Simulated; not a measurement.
# Ge_Si in SiC (F-43m), charge −1, part 2 of 2

How does the lattice of SiC (F-43m) respond to Ge_Si at charge −1, and which states lie at the filling edge? The model is a cell of 54 host atoms with 1 Si taken out and 1 Ge put in.

Plane-wave PAW DFT, PBE; relaxation and single points of a defect supercell at fixed charge in a uniform background.

So far: The starting structure; Relaxing the atoms, PBE.

## 3. Single point on the relaxed structure

Level of this step: plane-wave PAW DFT, PBE; single point of a charged defect supercell on the structure relaxed with PBE; PAW set soft_1.

The relaxed structure is kept and the sampling changed to a 2×2×2 shifted mesh. This run also reports how far each state near the gap is spread, and the spin density at the nuclei.

The sampling is now a 2×2×2 shifted mesh.

File qm1_M1.point/input.yaml:

```yaml
crystal:
  checkpoint: "../qm1_M1.relax_smeared.run"
  host: checkpoint
total_charge: -1
basis:
  ecutwfc: 420
  xc_grid: 2
hamiltonian:
  xc: pbe
  pseudopotentials: { kind: paw, paw: { folder: soft_1 } }
kpoints:
  mp_grid: { grid: [2, 2, 2], shift: [0.5, 0.5, 0.5] }
magnetization:
  spin_polarized: true
  initial_magnetization: 1
  spin_locking: { lock_magnetization: hard }
scf:
  occupations: { method: fermi_dirac, width: 0.01 }
  max_iter: 60
output:
  forces: true
  eigenvalues: true
  charged_corrections:
    epsilon: 7.06
    static_epsilon: 10.43
    defect_position: [0.333333, 0.666667, 0.666667]
  eigenstates: { localisation: true }
  populations: true
  efg: {}
  band_densities: [{ bands: [v1, v1] }, { bands: [c1, c1] }]
  write_density: true
  write_potential: true
  volumetric_format: npy
checkpoint:
  read: "../qm1_M1.relax_smeared.run"
  write: "../qm1_M1.point.run"
  compress: false
  write_wavefunctions: false
  write_every: 100000
```

On the command line:

```
$ dft run input.yaml --threads 4 --pin off --max-ram 7536MiB --backend cpu --events-out ev --progress --plain --runs-dir out
```

Numbers of over 12 decimals in the logs are rounded to 6 here.

Output:

```text
[...]
Warning: the atoms were moved onto the symmetric positions of the space group found under crystal.symmetry.tolerance 1.0e-5 (fractional; [...]
Warning: at least one further symmetry operation maps every atom of the structure, as the run holds it, onto an atom to within 3.25e-5 (fractional), and is not used: no operation is sought that the atoms, as the run holds them, miss by more than 2.00e-5, [...]
Warning: checkpoint.read: the run can stay near the saved state's solution: 46 site(s) moved relative to the saved geometry (max |Δs| = 5.747e-6 fractional); [...]
crystal.checkpoint: the structure is that of <dir>, a `relax` run, at its step 18: its result, under pbe at a charge of -1 e; 54 atoms read, 0 with a starting moment; crystal.structure_sha256 for this input is
[...]
Crystal: 54 atoms, lattice volume = 566.950 Å³
Basis set: ecut = 420 eV, 11017 PW (Γ), exchange–correlation on 128×128×128 points (8 copies of the dense FFT grid, shifted against one another)
Bands: 168, of which v1, the nominal top of the filled ones, is band 114 counted from 1 (113 counted from 0)
Symmetry: 2 space group operations
[...]
k-points: 3 of 8 (time reversal used)
[...]
Starting moments: Σ|m| = 1 μB on 54 of 54 sites; this step starts from the density that it was given
[...]
iter 1 solved again at ethr=4.16e-4 eV; its pass at ethr=3.10e-3 eV (dr2=9.45e-1 eV) is discarded
[...]
SCF iter   9: F=-27599.735657 eV  HF=-27599.735657 eV  |F-HF|=4.00e-10  |Δ(HF+E_count)|=   1.66e-8  Δρ=1.93e-7 (↑1.65e-7 ↓1.93e-7)  dr2=5.02e-10  dr2_m=5.84e-11  M=1.000 μB ∫|m|=1.028 μB  ethr=5.23e-12  ⟨swp⟩=7.3  Hψ=4804  notcnv=0
SCF 1 converged in 9 iterations: F = -27599.735657 eV  dr2 = 5.02e-10
[...]
SCF converged after 9 iterations
[...]
Magnetization: 1.0000 μB (114.0000 up, 113.0000 down)
Absolute magnetization: 1.0331 μB (∫|ρ↑−ρ↓|, with the PAW one-centre terms)
[...]
Per-site moments (μB) at R_I (Å): [(0.00418427, 0.781211), (0.00280015, 0.781946), (0.00423656, 0.782064), [... 51 left out ...]
Free energy (F): -27599.735657 eV
[...]
Internal energy: -27599.735521 eV  (E = F + TS)
E sigma→0 (E₀):  -27599.735589 eV
Entropy (-TS):   -0.000136 eV (-0.003 meV/atom)
Fermi energy:    11.509072 (↑ 11.763514, ↓ 10.318607) eV
[...]
--- Forces (eV/Å), atoms counted from 1 ---
  atom   1  Si     0.14161392    -0.01602252    -0.01602252
  atom   2  C     -0.00250688     0.00735637     0.00735637
  [... 2 atoms left out ...]
  atom   5  Si    -0.05744820    -0.05778386     0.21523282
  [... 12 atoms left out ...]
  atom  18  C     -0.05393038    -0.00090249    -0.00090249
  [... 4 atoms left out ...]
  atom  23  Si    -0.05594185    -0.23237049     0.00883620
  [... 6 atoms left out ...]
  atom  30  C      0.05589706     0.00071716     0.02142385
  atom  31  Si    -0.05594185     0.00883620    -0.23237049
  [... 1 atom left out ...]
  atom  33  Si     0.06302746    -0.04943579    -0.24513152
  atom  34  C      0.05589706     0.02142385     0.00071716
  atom  35  Ge    -0.04951270     0.01765225     0.01765225
  atom  36  C     -0.03305321     0.01089090     0.01089090
  [... 14 atoms left out ...]
  atom  51  Si     0.06891782     0.23890557    -0.00062294
  [... 3 atoms left out ...]
  max |Σ_I F_I| component: 4.56e-7 eV/Å
--- PAW observables at the nuclei: V_zz in 10²¹ V/m², potentials from the cell's mean, atoms counted from 1 ---
  [... 8 lines on atoms farther from the defect left out ...]
  atom   5  Si V_zz =    +0.532388   η = 0.5191   by run symmetry: allowed
            electrostatic potential = -1361.959215 V   contact ρ = 12872.756078 e/Å³   contact ρ_s (e/Å³): all electrons +0.023248, valence +0.026380
  [... 24 lines on atoms farther from the defect left out ...]
  atom  18  C  V_zz =    +0.841339   η = 0.1243   by run symmetry: allowed
[...]
atom  23  Si V_zz =    +0.473474   η = 0.5641   by run symmetry: allowed
[...]
atom  30  C  V_zz =    +0.837630   η = 0.0665   by run symmetry: allowed
[...]
atom  31  Si V_zz =    +0.473474   η = 0.5641   by run symmetry: allowed
[...]
atom  33  Si V_zz =    +0.487576   η = 0.2415   by run symmetry: allowed
[...]
atom  34  C  V_zz =    +0.837630   η = 0.0665   by run symmetry: allowed
[...]
atom  35  Ge V_zz =    +0.225631   η = 0.9124   by run symmetry: allowed
[...]
atom  36  C  V_zz =    +0.896374   η = 0.0705   by run symmetry: allowed
[...]
atom  51  Si V_zz =    +0.531471   η = 0.3084   by run symmetry: allowed
[...]
--- Charged-cell corrections in eV (Makov–Payne, q = -1.000 e, ε = 7.060 of the electrons, 10.430 with the ions) ---
[...]
E_corr1          = +0.355884  (monopole, q²α_M/2εL)
  F Makov-Payne    = n/a  (the rows are of the electrons' constant alone; dft place-levels tells what screens the charge)
[...]
--- Band table (eV; the first three rows and the last of 6) ---
[...]
[... further k-points left out ...]
--- Löwdin populations: 54 sites ---
  site symbol       q [e]    m [muB]
     0     Si      3.0304     0.0243
     1      C      4.9317     0.0105
  [... 2 atoms left out ...]
     4     Si      3.0206     0.0237
  [... 12 atoms left out ...]
    17      C      4.8947     0.0108
  [... 4 atoms left out ...]
    22     Si      3.0207     0.0238
  [... 6 atoms left out ...]
    29      C      4.8919     0.0063
    30     Si      3.0207     0.0238
  [... 1 atom left out ...]
    32     Si      3.0206     0.0237
    33      C      4.8919     0.0063
    34     Ge     13.2236     0.0180
    35      C      4.8915     0.0064
  [... 14 atoms left out ...]
    50     Si      3.0198     0.0229
  [... 3 atoms left out ...]
  spilling = 0.009516 (of n_electrons = 227.000000)
--- Band densities, each state counted as filled ---
  window                                       electrons  max residual (eV)  cut levels
  bands: [v1, v1]                    1.000000 + 1.000000             3.4e-4           0
  bands: [c1, c1]                    1.000000 + 1.000000             3.4e-4           0
```

It took 51 s on 4 threads of Arm Neoverse V2, shared host; peak memory 2.2 GiB.

In the SCF lines HF is the Harris–Foulkes energy and dr2 the Hartree energy of the density residual, in eV; the loop may stop once dr2 is under the threshold and the program's other checks hold. Hψ counts applications of the Hamiltonian.

Under PBE at a 2×2×2 shifted mesh the largest force component on this structure is 0.39 eV/Å, so it isn't at rest in these settings.

From eigenstates.tsv, first k-point; energies on the run's zero. The participation number counts the atoms that a state is spread over, of 54; bands count from 0.

| spin | band | energy (eV) | occupation | participation | largest share on | share |
| --- | --- | --- | --- | --- | --- | --- |
| down | 107 | 8.632 | 1.00 | 35.6 | C18 | 0.06 |
| down | 108 | 8.699 | 1.00 | 41.4 | C36 | 0.04 |
| down | 109 | 8.814 | 1.00 | 42.5 | C18 | 0.04 |
| down | 110 | 8.826 | 1.00 | 38.1 | C30 | 0.05 |
| down | 111 | 9.330 | 1.00 | 40.0 | C18 | 0.04 |
| down | 112 | 9.332 | 1.00 | 39.6 | C20 | 0.04 |
| down | 113 | 11.845 | 0.00 | 49.5 | Si11 | 0.03 |
| down | 114 | 11.922 | 0.00 | 50.2 | Si37 | 0.03 |
| down | 115 | 11.946 | 0.00 | 50.1 | Si45 | 0.03 |
| down | 116 | 12.572 | 0.00 | 51.4 | Si53 | 0.03 |
| down | 117 | 12.618 | 0.00 | 52.0 | Si27 | 0.03 |
| up | 108 | 8.685 | 1.00 | 41.4 | C36 | 0.04 |
| up | 109 | 8.808 | 1.00 | 42.5 | C18 | 0.04 |
| up | 110 | 8.819 | 1.00 | 38.1 | C30 | 0.05 |
| up | 111 | 9.323 | 1.00 | 40.0 | C18 | 0.04 |
| up | 112 | 9.325 | 1.00 | 39.7 | C20 | 0.04 |
| up | 113 | 11.709 | 1.00 | 49.3 | Si11 | 0.03 |
| up | 114 | 11.819 | 0.00 | 50.1 | Si37 | 0.03 |
| up | 115 | 11.850 | 0.00 | 50.1 | Si45 | 0.03 |
| up | 116 | 12.459 | 0.00 | 51.1 | Si53 | 0.03 |
| up | 117 | 12.529 | 0.00 | 52.0 | Si27 | 0.03 |
| up | 118 | 12.573 | 0.00 | 51.4 | Si41 | 0.03 |

Löwdin populations of the atoms near the centre, and their excess over far atoms of the same element, which can also hold differences between inequivalent host sites (the log counts sites from 0):

| atom | distance from the centre (Å) | electrons | excess |
| --- | --- | --- | --- |
| Ge35 | 0.00 | 13.224 | - |
| C36 | 1.96 | 4.891 | -0.041 |
| C34 | 1.97 | 4.892 | -0.041 |
| C18 | 1.97 | 4.895 | -0.038 |
| C30 | 1.97 | 4.892 | -0.041 |
| Si23 | 3.10 | 3.021 | -0.005 |
| Si51 | 3.11 | 3.020 | -0.005 |
| Si5 | 3.11 | 3.021 | -0.005 |

The atoms' spheres hold 0.15 of the 1 μB, none over 0.01 μB.

Isotropic hyperfine couplings from the contact spin densities (Fermi contact term with core polarisation, no dipolar part), the largest:

| atom | isotope | distance from the centre (Å) | contact spin density (e/Å³) | A (MHz) |
| --- | --- | --- | --- | --- |
| C46 | 13C | 3.63 | 0.185 | 30.7 |
| C28 | 13C | 3.64 | 0.171 | 28.4 |
| C2 | 13C | 5.69 | 0.170 | 28.3 |
| C18 | 13C | 1.97 | 0.167 | 27.8 |
| C20 | 13C | 4.77 | 0.166 | 27.6 |
| C54 | 13C | 4.77 | 0.160 | 26.6 |
| C6 | 13C | 3.63 | 0.150 | 25.0 |
| C14 | 13C | 3.64 | 0.150 | 25.0 |
| C48 | 13C | 3.63 | 0.131 | 21.8 |
| C52 | 13C | 3.62 | 0.131 | 21.8 |

Spin density in the ac plane at fractional y = 0.667, through the centre, with atoms of Si and Ge within 0.45 Å of it.

Ten even steps from '_' (-0.53 × 1e-3 e/Å³) to '@' (7.94 × 1e-3 e/Å³), each cell a mean:
```
....--------====::..::============....::======++++==
::..::--======++==::..========++==::..::--==++++**++
::..::----======--::..::--========::..__::--========
::....::::--------::....::--------::..__..::--==----
......::::::::--::..........::----::::......::----::
....::::..__........________..::--::....______..::::
....::::..__......____................________......
..::----::::....----....::----==::......::::------..
..::====------::::--..::====++##**::..--++++**##%%++
--..--++========::....::==++**####==..::++##%%@@@@%%
--__..--========--..__..==++++****==..__--**%%@@@@##
--____::--======--..__..::==++++==--..____--**%%%%**
--____..::----==--::..__..--==++==::..____..--**%%**
::______....::----::..____..::==--::__________--++++
..____....____..::..________....::..____....____..::
....::::::::::............::::::..........::::::::..
..::============::..::--======++==::..::------====--
::..--======++++==....==++++++****--..::--======++==
::__..--====++====::__::++********==....::==========
::....::--======--::__..--++**##**==::__..--==++++==
--......::--====--::..__..--++####==::____..--==++==
--::........--==--::..____..::++**==::______..--====
::..............::........____..::::..____......::::
......::::::::........::::::::::........::::----::..
```
Columns run along a (9.3 Å), rows up along c (9.3 Å). Atoms in or near the plane, at fractional coordinates: Si at (0.00, 0.00), Si at (0.00, 0.34), Si at (0.00, 0.67), Si at (0.33, 0.00), Si at (0.33, 0.33), Ge at (0.33, 0.67), Si at (0.67, 0.00), Si at (0.67, 0.33), Si at (0.67, 0.67).

Electrostatic potential energy in the ac plane at fractional y = 0.667, through the centre, with atoms of Si and Ge within 0.45 Å of it. With pseudopotentials it is smooth inside the atoms' cores, unlike the true potential.

Ten even steps from '_' (-24 eV) to '@' (11 eV), each cell a mean:
```
--__::##@@@@##::..--__--%%@@@@**__::::__**@@@@%%==__
..__--##@@@@@@##--____==%%@@@@@@**::__..**@@@@@@%%==
##**##%%@@@@@@@@%%##**##@@@@@@@@@@%%##**%%@@@@@@@@@@
@@%%%%@@@@@@@@@@@@@@%%%%@@@@@@@@@@@@%%%%%%@@@@@@@@@@
@@##++##@@@@%%%%%%@@##++##@@@@%%%%@@%%**++%%@@%%%%%%
**##****%%%%++====**%%****%%##==--==####++**%%**----
__==##%%%%##==--==--++%%%%%%##..____::**##%%%%==____
++..++%%@@%%==--====--**@@@@%%::..**::::##@@@@**__==
==__::##@@@@##======--==%%@@@@**..::::__++@@@@%%--..
..__--##@@@@@@##==----==%%@@@@@@**::__..++%%@@@@%%==
##**##%%@@@@@@@@%%****##%%@@@@@@@@%%****##@@@@@@@@%%
@@%%##%%@@@@@@@@@@@@%%%%@@@@@@@@@@@@%%##%%@@@@@@@@@@
@@%%++**%%@@%%%%%%@@##**%%@@@@%%%%@@%%**++%%@@%%##%%
++##**++##%%++--==**##****%%##==--++####++**%%**--::
..--####%%%%--____..++####%%##..____::**####%%++__..
**__==%%@@%%==__++==..**@@@@%%::::**::::%%@@@@**__==
--__::##@@@@##::::==__==%%@@@@**__--::__**@@@@%%==__
..__--##@@@@@@##--____==%%@@@@@@++..__..**@@@@@@%%++
##**##%%@@@@@@@@%%****##%%@@@@@@@@##****%%@@@@@@@@@@
@@%%%%%%@@@@@@@@@@@@%%%%@@@@@@@@@@@@%%%%%%@@@@@@@@@@
@@%%++**%%@@%%%%%%@@##++##@@%%%%%%%%%%**++%%@@%%%%%%
**##**++##%%++::--**##++++%%##==::==####++**%%**----
__==####%%%%--______++####%%**______::**##%%%%==____
**__==%%@@%%==__**==__**@@@@%%::::##::::%%@@@@**__==
```
Columns run along a (9.3 Å; values clipped at the 3rd and 97th percentile), rows up along c (9.3 Å). Atoms in or near the plane, at fractional coordinates: Si at (0.00, 0.00), Si at (0.00, 0.34), Si at (0.00, 0.67), Si at (0.33, 0.00), Si at (0.33, 0.33), Ge at (0.33, 0.67), Si at (0.67, 0.00), Si at (0.67, 0.33), Si at (0.67, 0.67).

Valence density in the ac plane at fractional y = 0.667, through the centre, with atoms of Si and Ge within 0.45 Å of it. It is the smooth field of the valence electrons, not physical close to the nuclei.

Values in e/Å³, 13 rows by 16 columns, each cell a mean:
```
 0  0  0  0  0  0  0  0  0  0  0  0  0  0  0  0
 1  1  0  0  0  0  1  0  0  0  0  1  1  0  0  0
 1  1  1  0  0  0  1  1  1  0  0  1  1  1  0  0
 0  1  1  1  4  9  1  1  1  0  0  1  1  1  1  0
 0  0  0  0  3 21  6  0  0  0  0  0  0  0  0  0
 0  1  0  0  0  1  1  0  0  0  0  1  0  0  0  0
 1  1  1  0  0  0  1  1  0  0  0  1  1  0  0  0
 1  1  1  1  0  0  1  1  1  0  0  1  1  1  1  0
 0  0  0  0  0  0  0  0  0  0  0  0  0  0  0  0
 0  0  0  0  0  0  0  0  0  0  0  0  0  0  0  0
 1  1  0  0  0  0  1  1  0  0  0  1  1  0  0  0
 1  1  1  1  0  0  1  1  1  0  0  1  1  1  0  0
 0  1  1  1  0  0  1  1  1  0  0  0  1  1  1  0
```
Columns run along a (9.3 Å), rows up along c (9.3 Å). Atoms in or near the plane, at fractional coordinates: Si at (0.00, 0.00), Si at (0.00, 0.34), Si at (0.00, 0.67), Si at (0.33, 0.00), Si at (0.33, 0.33), Ge at (0.33, 0.67), Si at (0.67, 0.00), Si at (0.67, 0.33), Si at (0.67, 0.67).

From the caveats of place-levels on the PBE run of this state at a 2×2×2 shifted mesh, each cut to its opening words:

- charge −1 (1 μB): it parts from the run at its places by a charge that spreads by about 3.4 Å along one vector (1.3 Å or more is wide), by its potential at epsilon 7.06, taken [...]
- charge −1 (1 μB): a band-filling correction moves a carrier to the host's band edge, which changes its energy by -0.703 eV
- charge −1 (1 μB): the host's ions (past the first shell or, of a walk that freed a part, those that it held) aren't shown at rest: they stand up to 0.031 Å off their sites, 0.84 [...]
- charge −1 (1 μB): its moments are held at its close (magnetization.spin_locking), by a field of 0.200 eV a Bohr magneton, and its energy and levels are of the state that this [...]

## 4. Results

```
charge                                                                 : −1
total moment                                                           : 1.00 μB, locked in the input
energy gained in the first finished relaxation of this state as set up : 1.87 eV, from the randomly displaced start
largest displacement from the ideal sites                              : 0.07 Å
neighbours of Ge35                                                     : C 1.97, C 1.97, C 1.97, C 1.97, Si 3.11, Si 3.11, Si 3.11, Si 3.11, Si 3.11, Si 3.11, Si 3.11, Si 3.11, Si 3.12, Si 3.12 Å
move of Ge35 off its site                                              : 0.00 Å
states at the filling edge                                             : highest filled above lowest empty
```

At charge −1 the cell relaxes by 1.87 eV from its start (a figure that depends in part on that start) in its first finished relaxation; after the last one (PBE) atoms stand up to 0.07 Å from the ideal sites. place-levels (PBE) holds charge −1 at 1 μB, and puts (0/−1) at 1.50 eV (with band filling) above the valence top, with a gap of 1.37 eV. The energy fell by 1.867 eV from the randomly displaced start; against the sites as typed, C36 ends farthest off, by 0.07 Å, once the mean shift is taken out. Against a neutral run at the same places, place-levels reads the difference in charge as wide (3.36 Å where it is widest against the cell, wide from 1.31 Å); the carrier so read can be that of either run. Under PBE at a 2×2×2 shifted mesh, the highest filled level lies above the lowest empty one, over k-points or spin channels, under a smearing of 0.01 eV. Under PBE at a 2×2×2 shifted mesh, the place-levels run that reads this state adds a band-filling term of -0.70 eV, which it does where it finds carriers beyond a band edge of the host. Under PBE the spin or a carrier reads as spread out; as far as it is, those hyperfine couplings shrink as the cell grows and aren't those of a centre alone. What this leaves open: PBE makes the gap too small and tends to spread out bound carriers; force components of up to 0.39 eV/Å remain in a run at the final settings.

[Logs are printed without paths, hosts, clocks, repeated set-up lines and the standing remarks that a program may print on its own settings, such as how far it seeks lower states.]

[Hosts, paths, dates, database ids (printed as entryN), source tags and the programs' standing remarks are cut or masked in the printed files.]

[A defect's name tells the site on which it was built; relaxed atoms can leave that site.]

[For some hosts the program warned that the k-mesh of the response run may be too coarse for force constants and the static dielectric constant; such warnings are not shown here.]
